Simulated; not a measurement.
Entries from a set of simulations; values are calculated unless marked as measured.

```
Te2Mo (P6_3/mmc): band gap by G0W0 on HSE06
1.0
     3.51820    0.00000    0.00000
    -1.75910    3.04685    0.00000
     0.00000    0.00000   13.97360
Te Mo
4 2
Direct
  0.33333 0.66667 0.62100
  0.66667 0.33333 0.12100
  0.33333 0.66667 0.87900
  0.66667 0.33333 0.37900
  0.33333 0.66667 0.25000
  0.66667 0.33333 0.75000
# method: G0W0 on HSE06, plane waves, PAW (and 1 further level or step)
# program: unnamed code
# settings of one run: cutoff 420 eV, 6×6×2 k-mesh, default PAW, empty bands 1035, screening cutoff 210 eV, screening contour deformation, QP bands (v2, c2)
# cost: 2 runs, 5.6 min in all on 1 × NVIDIA H100 80GB HBM3 (shared by 6 runs) with 3 threads of AMD EPYC 7R13 (Zen 3), shared host (the runs of this entry)
# notes: In doubt: masses and optical values from hybrid runs of this build are listed as unsure (in some of the runs), which bears on the screening that GW takes from such a start. The cell and positions come from the Crystallography Open Database and are kept as given unless a step says otherwise. Limits: no spin-orbit coupling. The differences hold parts that these runs do not separate: finite bands, cutoffs and mesh, points of the zone that were not corrected, the start of G0W0, spin-orbit coupling missing from it, static nuclei, no electron-hole attraction, and what each experiment reads as the gap. [rest of the remark cut]
# HSE06 gap over mesh and listed points: 1.108 eV, from k = Γ to k = (0.200, 0.200, 0.000)
# G0W0@HSE06 gap over 12 of 14 irreducible mesh points: 1.189 eV, from k = Γ to k = (0.167, 0.167, 0.000)
# GW settings: 6×6×2 mesh, 1035 empty bands, screening to 210 eV
# known limits: finite bands, screening cutoff and k mesh; no spin-orbit coupling in G0W0
```

[Paths, hosts, dates, memory and timing lines, banners, echoed tables and standing remarks are left out of the program output.]

[Logs are printed without paths, hosts, clocks, repeated set-up lines and the standing remarks that a program may print on its own settings, such as how far it seeks lower states.]

[Runs of the session that timed out or met a known fault of the program may be left out.]

[Cells called generated may have been cut or substituted from an entry of the Crystallography Open Database or the Materials Project.]

[Hosts, paths, dates, database ids (printed as entryN), source tags and the programs' standing remarks are cut or masked in the printed files.]
